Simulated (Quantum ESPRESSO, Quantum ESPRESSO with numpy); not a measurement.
```cif
data_rbh
_symmetry_space_group_name_H-M 'Fm-3m'
_symmetry_Int_Tables_number 225
_cell_length_a 5.7860
_cell_length_b 5.7860
_cell_length_c 5.7860
_cell_angle_alpha 90.000
_cell_angle_beta 90.000
_cell_angle_gamma 90.000
_cell_volume 193.70
loop_
_atom_site_label
_atom_site_type_symbol
_atom_site_symmetry_multiplicity
_atom_site_Wyckoff_symbol
_atom_site_fract_x
_atom_site_fract_y
_atom_site_fract_z
_atom_site_occupancy
Rb1 Rb 4 a 0.00000 0.00000 0.00000 1
H1 H 4 b 0.50000 0.00000 0.00000 1
_calc_subject 'RbH: band edges, effective masses and transport'
_calc_method 'DFT LDA, scalar-relativistic, plane waves, PseudoDojo norm-conserving pseudopotentials'
_calc_program 'Quantum ESPRESSO 7.5 and Quantum ESPRESSO with numpy post-processing'
_calc_settings_of_one_run 'cutoff 74 Ry, 6×6×6 k-mesh, fixed occupations, SCF threshold 1.00e-11 Ry'
_calc_cost '6 runs, 94 s in all on 4 MPI ranks of Arm Neoverse V1, shared host (the runs of this entry)'
_calc_notes 'The database entry behind the starting cell differs from later determinations by our own check (0.1 to 0.3 % short, probably kX units). Semilocal functionals usually give gaps that are too small, and light masses that are too light along with them. Spin–orbit coupling is left out, which can shift and split bands of the heavier elements.'
_calc_gap '2.426 eV, direct'
_calc_valence_band_maximum 'L'
_calc_conduction_band_minimum 'L'
_calc_electron_masses_m '0.286, 0.573, 0.573'
_calc_electron_valleys '4'
_calc_hole_masses_m '0.352, 1.35, 1.35'
_calc_hole_valleys '4'
_calc_seebeck_coefficient_at_300_k_n_type_1e19_cm_minus3_x_y_z '-316, -316, -316 µV/K'
_calc_seebeck_coefficient_at_300_k_p_type_1e19_cm_minus3_x_y_z '401, 401, 401 µV/K'
```

[Launcher and loader lines and one remark on files are left out of these logs.]

[Logs are printed without paths, hosts, clocks, repeated set-up lines and the standing remarks that a program may print on its own settings, such as how far it seeks lower states.]

[Hosts, paths, dates, database ids (printed as entryN), source tags and the programs' standing remarks are cut or masked in the printed files.]
